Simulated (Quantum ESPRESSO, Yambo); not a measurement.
GaN (F-43m), treated twice.

```
Ga N
1.0
     0.00000    2.25350    2.25350
     2.25350    0.00000    2.25350
     2.25350    2.25350    0.00000
Ga N
1 1
Direct
  0.00000 0.00000 0.00000
  0.75000 0.75000 0.75000
```

The cell and positions are those that the Materials Project relaxed with its own functionals (PBE, PBE+U or r2SCAN), kept fixed. This is not the form that GaN usually takes at ambient conditions.

The first (Yambo, G0W0 on PBE, norm-conserving files, 6×6×6 mesh, 123 bands, screening to 231.3 eV, Godby-Needs plasmon pole) moved the gap on the mesh from 1.75 eV to 2.61 eV.

**Question.** What gap does the second give (Yambo, one-shot Hartree-Fock on PBE, norm-conserving files, 6×6×6 mesh, 123 bands, static)?

9.13 eV, that is +6.52 eV from the first. Without screening, exchange opens the gap far too much.

The many-body steps are scalar-relativistic: spin-orbit coupling is not in them.

Wall times in the study that this comes from, which may hold more runs than are used here (GaN, 2 atoms, cutoff 104 Ry), all on 8 MPI ranks of Arm Neoverse V1, shared host:

| program | run | level | k-mesh | bands | screening cutoff | frequencies | wall time |
| --- | --- | --- | --- | --- | --- | --- | --- |
| Quantum ESPRESSO's pw.x | SCF | PBE | 8×8×8 | – | – | – | 4.4 s |
| Quantum ESPRESSO's pw.x | states at fixed density | PBE | 6×6×6 | 283 | – | – | 26 s |

Each time is that of one step. Some steps read the files of earlier runs, which need not all be listed here.

[Paths, hosts, dates, memory and timing lines, banners, echoed tables and standing remarks are left out of the program output.]

[Logs are printed without paths, hosts, clocks, repeated set-up lines and the standing remarks that a program may print on its own settings, such as how far it seeks lower states.]

[Runs of the session that timed out or met a known fault of the program may be left out.]

[Hosts, paths, dates, database ids (printed as entryN), source tags and the programs' standing remarks are cut or masked in the printed files.]

[This study's Quantum ESPRESSO runs used version 7.5.]
